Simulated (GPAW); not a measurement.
# Calculated records

```
Be2C (Fm-3m): G0W0 with GPAW, start to end
1.0
     0.00000    2.16500    2.16500
     2.16500    0.00000    2.16500
     2.16500    2.16500    0.00000
Be C
2 1
Direct
  0.25000 0.25000 0.25000
  0.75000 0.75000 0.75000
  0.00000 0.00000 0.00000
# method: DFT, PBE, plane waves, PAW (and 1 further level or step)
# program: GPAW 26.7.0
# settings of one run: cutoff 600 eV, GPAW PAW setups 1.2.1 data release, 6×6×6 k-mesh, nbands 74
# cost: 4 runs, 69 s in all on 4 MPI ranks of AMD EPYC 7R43, shared host (the runs of this entry)
# notes: The database entry behind the starting cell differs from later determinations by our own check (0.1 to 0.3 % short, probably kX units). The cell and positions come from the Crystallography Open Database and are kept as given unless a step says otherwise. Bands and cutoff are finite, so the gap is not at the basis limit. The miss can reach some tenths of an eV and take either sign; the mesh is an error of its own.
# PBE gap: 1.16 eV, indirect
# G0W0 gap on the mesh: 1.83 eV
# GW settings: 6×6×6 mesh, 64 bands, screening to 125 eV, Godby-Needs plasmon pole
# known limits: not at the basis limit
```

[Paths, hosts, dates, memory and timing lines, banners, echoed tables and standing remarks are left out of the program output.]

[Logs are printed without paths, hosts, clocks, repeated set-up lines and the standing remarks that a program may print on its own settings, such as how far it seeks lower states.]

[Runs of the session that timed out or met a known fault of the program may be left out.]

[Hosts, paths, dates, database ids (printed as entryN), source tags and the programs' standing remarks are cut or masked in the printed files.]
